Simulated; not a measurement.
## Band extrema and thermoelectric coefficients of ZrO2

Aim: where do the bands of ZrO2 have their extrema, how heavy are electrons and holes, and what Seebeck coefficient follows?

Main program and level: unnamed code; DFT PBEsol, scalar-relativistic, plane waves, PAW; PAW set soft_1.

Report form: the programs' logs are mostly left out.

## Step 1: The starting structure

It takes space group Pnma (No. 62, orthorhombic). The conventional cell has a = 7.666 Å, b = 3.448 Å, c = 5.426 Å, α = 90.00°, β = 90.00°, γ = 90.00°. Nearest to Zr lie 7 O at 2.07 to 2.25 Å. O has 4 Zr at 2.15 to 2.25 Å nearest. O has 3 Zr at 2.07 to 2.12 Å nearest. Farther neighbours and most contacts between anions are not listed.

## Step 2: A first look on a coarse mesh

A cheap first run: it tells metal from semiconductor and sets the mesh and the occupations of what follows.

Input file input.yaml:

```yaml
crystal:
  lattice:
    - [7.66609213, 0.0, 0.0]
    - [0.0, 3.44778885, 0.0]
    - [0.0, 0.0, 5.42584038]
  atoms:
    - { symbol: Zr, position: [0.8304323, 0.25, 0.14395401] }
    - { symbol: Zr, position: [0.3304323, 0.25, 0.35604599] }
    - { symbol: Zr, position: [0.6695677, 0.75, 0.64395401] }
    - { symbol: Zr, position: [0.1695677, 0.75, 0.85604599] }
    - { symbol: O, position: [0.10998023, 0.25, 0.10844575] }
    - { symbol: O, position: [0.35663633, 0.75, 0.13094916] }
    - { symbol: O, position: [0.85663633, 0.75, 0.36905084] }
    - { symbol: O, position: [0.60998023, 0.25, 0.39155425] }
    - { symbol: O, position: [0.39001977, 0.75, 0.60844575] }
    - { symbol: O, position: [0.14336367, 0.25, 0.63094916] }
    - { symbol: O, position: [0.64336367, 0.25, 0.86905084] }
    - { symbol: O, position: [0.89001977, 0.75, 0.89155425] }
kpoints:
  mp_grid: { grid: [4, 6, 4] }
hamiltonian:
  xc: pbesol
  pseudopotentials: { kind: paw, paw: { folder: soft_1 }, xc_functional: pbe }
scf:
  occupations: { method: gaussian, width: 0.1 }
output:
  forces: true
  stress: true
  eigenvalues: true
basis:
  ecutwfc: 600.0
```

Run with:

```sh
$ dft run input.yaml --threads 4 --pin off --max-ram 16384MiB --backend cpu --events-out ev --progress --plain --runs-dir out
```

Wall time 10 s (4 threads of Arm Neoverse V1, shared host); peak memory 0.84 GiB.

A gap read on the k-mesh alone can miss the band edges.

Numbers from this step:

```
free energy                         : -21022.9646 eV
pressure                            : -3.223 GPa
energy per atom                     : -1751.9137 eV
volume per atom                     : 11.95 Å³/atom
VBM k                               : 0, 0.3333, 0
CBM k                               : 0, 0, 0
gap on the ground-state mesh        : 4.125 eV
direct gap on the ground-state mesh : 4.289 eV
```

Force by atom:

| atom | x (eV/Å) | y (eV/Å) | z (eV/Å) | size |
| --- | --- | --- | --- | --- |
| Zr1 | -0.047 | 0.000 | -0.051 | 0.069 |
| Zr2 | -0.047 | 0.000 | 0.051 | 0.069 |
| Zr3 | 0.047 | 0.000 | -0.051 | 0.069 |
| Zr4 | 0.047 | 0.000 | 0.051 | 0.069 |
| O5 | 0.000 | 0.000 | -0.030 | 0.030 |
| O6 | -0.105 | 0.000 | 0.021 | 0.107 |
| O7 | -0.105 | 0.000 | -0.021 | 0.107 |
| O8 | 0.000 | 0.000 | 0.030 | 0.030 |
| O9 | 0.000 | 0.000 | -0.030 | 0.030 |
| O10 | 0.105 | 0.000 | 0.021 | 0.107 |
| O11 | 0.105 | 0.000 | -0.021 | 0.107 |
| O12 | 0.000 | 0.000 | 0.030 | 0.030 |

The cell starts stretched (-3.2 GPa), and the mesh shows a gap of 4.13 eV.

## Step 3: Relaxation

Gaps and masses hang on the geometry, which is therefore relaxed at this level first.

Changes to input.yaml since step 2:

```diff
@@ -24,3 +24,3 @@
 scf:
-  occupations: { method: gaussian, width: 0.1 }
+  occupations: { method: gaussian, width: 0.02 }
 output:
@@ -31 +31,6 @@
   ecutwfc: 600.0
+relax:
+  adjacent_minimum: "off"
+  f_tol: 0.005
+  max_steps: 80
+  cell: { stress_tol: 0.05 }
```

The job ended after 71 s (4 threads; peak memory 0.87 GiB; 4.6 min of CPU time).

Step by step:

| step | energy less that of the first step (eV) | largest force component (eV/Å) | pressure (GPa) | volume (Å³) |
| --- | --- | --- | --- | --- |
| 1 | 0.0000 | 0.1054 | -3.22 | 143.41 |
| 2 | -0.0202 | 0.0671 | 0.71 | 140.65 |
| 3 | -0.0221 | 0.0236 | 0.06 | 141.22 |
| 4 | -0.0224 | 0.0081 | -0.01 | 141.29 |
| 5 | -0.0225 | 0.0059 | -0.01 | 141.22 |
| 6 | -0.0225 | 0.0041 | 0.00 | 141.24 |
| 7* | -0.0223 | 0.0041 | 0.00 | 141.24 |

Relaxation steps marked * repeat the geometry before them on a plane-wave basis chosen anew for their cell, so energy and pressure can jump there.

Forces are held to the 8 operations that the run works with; a distortion that breaks them can't arise in this run.

| conventional cell, symmetrised | before | after | change |
| --- | --- | --- | --- |
| a (Å) | 7.666 | 7.646 | -0.3 % |
| b (Å) | 3.448 | 3.425 | -0.7 % |
| c (Å) | 5.426 | 5.394 | -0.6 % |
| volume (Å³/atom) | 11.95 | 11.77 | -1.5 % |

Numbers from this step:

```yaml
free_energy: -21022.9868 eV
pressure: -1.37e-4 GPa
energy_per_atom: -1751.9156 eV
volume_per_atom: 11.77 Å³/atom
gap_on_the_ground_state_mesh: 4.179 eV
direct_gap_on_the_ground_state_mesh: 4.322 eV
```

The relaxation ends with a largest force component of 0.0041 eV/Å and a pressure of 0.00 GPa.

## Step 4: Tight relaxation

The runs that follow take small differences, which need a base closer to rest than an ordinary relaxation gives.

Input file input.yaml:

```yaml
crystal:
  lattice:
    - [7.6455231533, 0.0, 0.0]
    - [0.0, 3.4249114071, 0.0]
    - [0.0, 0.0, 5.3940367368]
  atoms:
    - { symbol: Zr, position: [0.8301023648, 0.25, 0.1432797525] }
    - { symbol: Zr, position: [0.3301023648, 0.25, 0.3567202475] }
    - { symbol: Zr, position: [0.6698976352, 0.75, 0.6432797525] }
    - { symbol: Zr, position: [0.1698976352, 0.75, 0.8567202475] }
    - { symbol: O, position: [0.1099456552, 0.25, 0.1088551961] }
    - { symbol: O, position: [0.3572212805, 0.75, 0.1305411944] }
    - { symbol: O, position: [0.8572212805, 0.75, 0.3694588056] }
    - { symbol: O, position: [0.6099456552, 0.25, 0.3911448039] }
    - { symbol: O, position: [0.3900543448, 0.75, 0.6088551961] }
    - { symbol: O, position: [0.1427787195, 0.25, 0.6305411944] }
    - { symbol: O, position: [0.6427787195, 0.25, 0.8694588056] }
    - { symbol: O, position: [0.8900543448, 0.75, 0.8911448039] }
kpoints:
  mp_grid: { grid: [4, 6, 4] }
hamiltonian:
  xc: pbesol
  pseudopotentials: { kind: paw, paw: { folder: soft_1 }, xc_functional: pbe }
scf:
  occupations: { method: fixed }
output:
  forces: true
  stress: true
  eigenvalues: true
basis:
  ecutwfc: 600.0
relax:
  adjacent_minimum: "off"
  f_tol: 0.001
  max_steps: 60
  cell: { stress_tol: 0.01 }
```

Wall time 41 s (4 threads); peak memory 0.85 GiB.

Little changed from the start: no atom moved by 0.005 Å and no cell edge by 0.1 %.

This step gave:

```yaml
free_energy: -21022.9869 eV
pressure: 4.38e-4 GPa
```

## Step 5: Band mesh and path

Transport needs the bands over the whole zone. They are solved at fixed density on 6×12×8 points, with empty bands.

Input file input.yaml:

```yaml
crystal:
  lattice:
    - [7.6453198016, 0.0, 0.0]
    - [0.0, 3.4249518195, 0.0]
    - [0.0, 0.0, 5.3941628254]
  atoms:
    - { symbol: Zr, position: [0.8301156354, 0.25, 0.1432156943] }
    - { symbol: Zr, position: [0.3301156354, 0.25, 0.3567843057] }
    - { symbol: Zr, position: [0.6698843646, 0.75, 0.6432156943] }
    - { symbol: Zr, position: [0.1698843646, 0.75, 0.8567843057] }
    - { symbol: O, position: [0.1099513299, 0.25, 0.1088657414] }
    - { symbol: O, position: [0.3572270639, 0.75, 0.1305985752] }
    - { symbol: O, position: [0.8572270639, 0.75, 0.3694014248] }
    - { symbol: O, position: [0.6099513299, 0.25, 0.3911342586] }
    - { symbol: O, position: [0.3900486701, 0.75, 0.6088657414] }
    - { symbol: O, position: [0.1427729361, 0.25, 0.6305985752] }
    - { symbol: O, position: [0.6427729361, 0.25, 0.8694014248] }
    - { symbol: O, position: [0.8900486701, 0.75, 0.8911342586] }
kpoints:
  mp_grid: { grid: [4, 6, 4] }
  band_path:
    path:
      - [[0.0, 0.0, 0.0], [0.5, 0.0, 0.0], [0.5, 0.5, 0.0], [0.0, 0.5, 0.0], [0.0, 0.0, 0.0], [0.0, 0.0, 0.5], [0.5, 0.0, 0.5], [0.5, 0.5, 0.5], [0.0, 0.5, 0.5], [0.0, 0.0, 0.5]]
      - [[0.5, 0.0, 0.0], [0.5, 0.0, 0.5]]
      - [[0.0, 0.5, 0.0], [0.0, 0.5, 0.5]]
      - [[0.5, 0.5, 0.0], [0.5, 0.5, 0.5]]
    npoints: 8
hamiltonian:
  xc: pbesol
  pseudopotentials: { kind: paw, paw: { folder: soft_1 }, xc_functional: pbe }
scf:
  occupations: { method: gaussian, width: 0.01 }
  n_extra_bands: 18
output:
  eigenvalues: true
  boltztrap: { nscf_kmesh: [6, 12, 8] }
basis:
  ecutwfc: 600.0
checkpoint:
  read: start.run
  write: ck
  compress: false
  write_wavefunctions: false
  write_every: 100000
```

It took 50 s on 4 threads; peak memory 1.3 GiB; 3.3 min of CPU time.

The electronic bands at the labelled points (eV, zero at the Fermi level of the run; v1 is the highest filled band, c1 the lowest empty one):

| point | v4 | v3 | v2 | v1 | c1 | c2 | c3 | c4 |
| --- | --- | --- | --- | --- | --- | --- | --- | --- |
| Γ | -2.64 | -2.62 | -2.59 | -2.32 | 2.09 | 2.52 | 2.58 | 2.79 |
| halfway | -2.73 | -2.59 | -2.55 | -2.37 | 2.20 | 2.53 | 2.72 | 2.77 |
| X | -2.67 | -2.67 | -2.46 | -2.46 | 2.48 | 2.48 | 2.67 | 2.67 |
| halfway | -2.45 | -2.45 | -2.27 | -2.27 | 2.27 | 2.27 | 2.90 | 2.90 |
| S | -2.48 | -2.48 | -2.48 | -2.48 | 2.80 | 2.80 | 2.80 | 2.80 |
| halfway | -2.55 | -2.55 | -2.25 | -2.25 | 2.65 | 2.65 | 2.88 | 2.88 |
| Y | -2.48 | -2.48 | -2.16 | -2.16 | 2.57 | 2.57 | 2.88 | 2.88 |
| halfway | -2.61 | -2.56 | -2.47 | -2.27 | 2.21 | 2.44 | 2.70 | 2.73 |
| Γ | -2.64 | -2.62 | -2.59 | -2.32 | 2.09 | 2.52 | 2.58 | 2.79 |
| halfway | -2.59 | -2.58 | -2.52 | -2.49 | 2.37 | 2.48 | 2.50 | 2.93 |
| Z | -2.57 | -2.57 | -2.50 | -2.50 | 2.45 | 2.45 | 2.93 | 2.93 |
| halfway | -2.60 | -2.60 | -2.45 | -2.45 | 2.56 | 2.56 | 3.02 | 3.02 |
| U | -2.63 | -2.63 | -2.43 | -2.43 | 2.82 | 2.82 | 2.83 | 2.83 |
| halfway | -2.88 | -2.88 | -2.22 | -2.22 | 2.30 | 2.30 | 2.73 | 2.73 |
| R | -2.48 | -2.48 | -2.48 | -2.48 | 2.66 | 2.66 | 2.66 | 2.66 |
| halfway | -2.61 | -2.61 | -2.44 | -2.44 | 2.42 | 2.42 | 2.90 | 2.90 |
| T | -2.73 | -2.73 | -2.42 | -2.42 | 2.32 | 2.32 | 3.01 | 3.01 |
| halfway | -2.91 | -2.91 | -2.46 | -2.46 | 2.20 | 2.20 | 2.74 | 2.74 |
| Z | -2.57 | -2.57 | -2.50 | -2.50 | 2.45 | 2.45 | 2.93 | 2.93 |
| jump to X | -2.67 | -2.67 | -2.46 | -2.46 | 2.48 | 2.48 | 2.67 | 2.67 |
| halfway | -2.81 | -2.81 | -2.35 | -2.35 | 2.66 | 2.66 | 2.75 | 2.75 |
| U | -2.63 | -2.63 | -2.43 | -2.43 | 2.82 | 2.82 | 2.83 | 2.83 |
| jump to Y | -2.48 | -2.48 | -2.16 | -2.16 | 2.57 | 2.57 | 2.88 | 2.88 |
| halfway | -2.62 | -2.62 | -2.26 | -2.26 | 2.47 | 2.47 | 2.93 | 2.93 |
| T | -2.73 | -2.73 | -2.42 | -2.42 | 2.32 | 2.32 | 3.01 | 3.01 |
| jump to S | -2.48 | -2.48 | -2.48 | -2.48 | 2.80 | 2.80 | 2.80 | 2.80 |

The path shows an indirect gap of 4.15 eV (valence top between Y and Γ, conduction bottom at Γ). The least direct gap is 4.33 eV.

## Step 6: Locating the extrema

An extremum need not lie on a mesh point. Small steps around each candidate give slope and curvature, and a Newton step moves towards the true extremum.

input.yaml, the sections that differ from step 5:

```yaml
kpoints:
  mp_grid: { grid: [4, 6, 4] }
output:
  eigenvalues: true
  eigenstates:
    kpoints:
      - [0.0, 0.25, 0.375]
      - [0.083333333, 0.25, 0.375]
      - [0.0, 0.287331683, 0.375]
      - [0.0, 0.25, 0.433795914]
      - [0.058925565, 0.276397486, 0.375]
      - [0.058925565, 0.223602514, 0.375]
      - [0.058925565, 0.25, 0.41657499]
      - [0.058925565, 0.25, 0.33342501]
      [... 49 more points cut here ...]
# crystal, hamiltonian, scf, basis, checkpoint: as in step 5
```

Wall time 20 s (4 threads); peak memory 0.84 GiB; 80 s of CPU time.

## Step 7: Search between mesh points

Changes to input.yaml since step 6:

```diff
@@ -30,10 +30,10 @@
     kpoints:
-      - [0.0, 0.25, 0.375]
-      - [0.083333333, 0.25, 0.375]
-      - [0.0, 0.287331683, 0.375]
-      - [0.0, 0.25, 0.433795914]
-      - [0.058925565, 0.276397486, 0.375]
-      - [0.058925565, 0.223602514, 0.375]
-      - [0.058925565, 0.25, 0.41657499]
-      - [0.058925565, 0.25, 0.33342501]
+      - [0.0, 0.2906963, 0.416856954]
+      - [0.027777778, 0.2906963, 0.416856954]
+      - [0.0, 0.303140195, 0.416856954]
+      - [0.0, 0.2906963, 0.436455592]
+      - [0.019641855, 0.299495462, 0.416856954]
+      - [0.019641855, 0.281897139, 0.416856954]
+      - [0.019641855, 0.2906963, 0.430715284]
+      - [0.019641855, 0.2906963, 0.402998624]
       [... 49 more points cut here ...]
```

Elapsed: 20 s, on 4 threads; peak memory 0.84 GiB; 79 s of CPU time.

## Step 8: Curvature at the band edges

Central differences along 13 directions give the curvature at each extremum. Two step lengths are used, which the caption names.

Changes to input.yaml since step 7:

```diff
@@ -30,11 +30,11 @@
     kpoints:
-      - [0.0, 0.2906963, 0.416856954]
-      - [0.027777778, 0.2906963, 0.416856954]
-      - [0.0, 0.303140195, 0.416856954]
-      - [0.0, 0.2906963, 0.436455592]
-      - [0.019641855, 0.299495462, 0.416856954]
-      - [0.019641855, 0.281897139, 0.416856954]
-      - [0.019641855, 0.2906963, 0.430715284]
-      - [0.019641855, 0.2906963, 0.402998624]
-      [... 49 more points cut here ...]
+      - [0.0, 0.0, 0.0]
+      - [0.009734324, 0.0, 0.0]
+      - [0.0, 0.004360784, 0.0]
+      - [0.0, 0.0, 0.006868061]
+      - [0.006883206, 0.00308354, 0.0]
+      - [0.006883206, -0.00308354, 0.0]
+      - [0.006883206, 0.0, 0.004856453]
+      - [0.006883206, 0.0, -0.004856453]
+      [... 204 more points cut here ...]
 basis:
```

Wall time 55 s (4 threads); peak memory 1.7 GiB.

Numbers from this step:

* gap: 4.147 eV
* least direct gap at the extrema: 4.338 eV

Principal masses from central differences at 0.008 and 0.03 1/Å; none where several bands meet, where no mass tensor could be fitted or where the gap at the point is too small for a parabola. Band extrema:

| band | point | k1 | k2 | k3 | valleys in the zone | degeneracy | E - E_VBM (eV) | direct gap there (eV) | m1 (m_e) | m2 (m_e) | m3 (m_e) | DOS mass of one valley (m_e) | conductivity mass (m_e) | non-parabolicity (1/eV) |
| --- | --- | --- | --- | --- | --- | --- | --- | --- | --- | --- | --- | --- | --- | --- |
| conduction | Γ | 0 | 0 | 0 | 1 | 1 | 4.147 | 4.409 | 1.06 | 1.47 | 3.6 | 1.78 | 1.58 | - |
| conduction | (0,0.29,0.41) | 0 | 0.2869 | 0.4089 | 4 | 1 | 4.241 | 4.636 | 1.88 | 5.6 | 27.6 | 6.62 | 4.02 | - |
| valence | Γ-Y 0.78 | 0 | 0.3875 | 0 | 2 | 1 | 0 | 4.338 | 1.27 | 3.22 | 4.48 | 2.64 | 2.27 | - |
| valence | (-0.5,0.23,-0.5) | -0.5 | 0.2256 | -0.5 | 2 | 2 | -0.158 | 4.54 | - | - | - | - | - | - |

Cartesian directions of the cell. Directional masses, by row:

| band | point | branch from the edge | offset from the edge (eV) | m along 100 (m_e) | m along 010 (m_e) | m along 001 (m_e) | m along 110 (m_e) | m along 101 (m_e) | m along 011 (m_e) | m along 111 (m_e) |
| --- | --- | --- | --- | --- | --- | --- | --- | --- | --- | --- |
| conduction | Γ | 1 | 0 | 1.47 | 3.57 | 1.06 | 2.1 | 1.23 | 1.64 | 1.58 |
| conduction | (0,0.29,0.41) | 1 | 0 | 27 | 1.89 | 5.54 | 3.55 | 9.19 | 3.05 | 4.36 |
| conduction | (0,0.29,0.41) | 2 | 0.0476 | 1.12 | 1.92 | 2.22 | 1.41 | 1.49 | 2.56 | 1.78 |
| valence | Γ-Y 0.78 | 1 | 0 | 3.21 | 1.27 | 4.47 | 1.82 | 3.75 | 1.98 | 2.27 |
| valence | (-0.5,0.23,-0.5) | 1 | 0 | 1.21 | 2.24 | 9.05 | 1.57 | 3.3 | 3.59 | 2.85 |
| valence | (-0.5,0.23,-0.5) | 2 | 0 | 1.21 | 2.24 | 9.05 | 1.57 | 1.58 | 3.59 | 1.75 |

The refined gap is 4.147 eV, 31 meV under the value on the ground-state mesh, which misses an extremum.

(Continued in part 2 of 2.)

[Launcher and loader lines and one remark on files are left out of these logs.]

[Logs are printed without paths, hosts, clocks, repeated set-up lines and the standing remarks that a program may print on its own settings, such as how far it seeks lower states.]

[Hosts, paths, dates, database ids (printed as entryN), source tags and the programs' standing remarks are cut or masked in the printed files.]
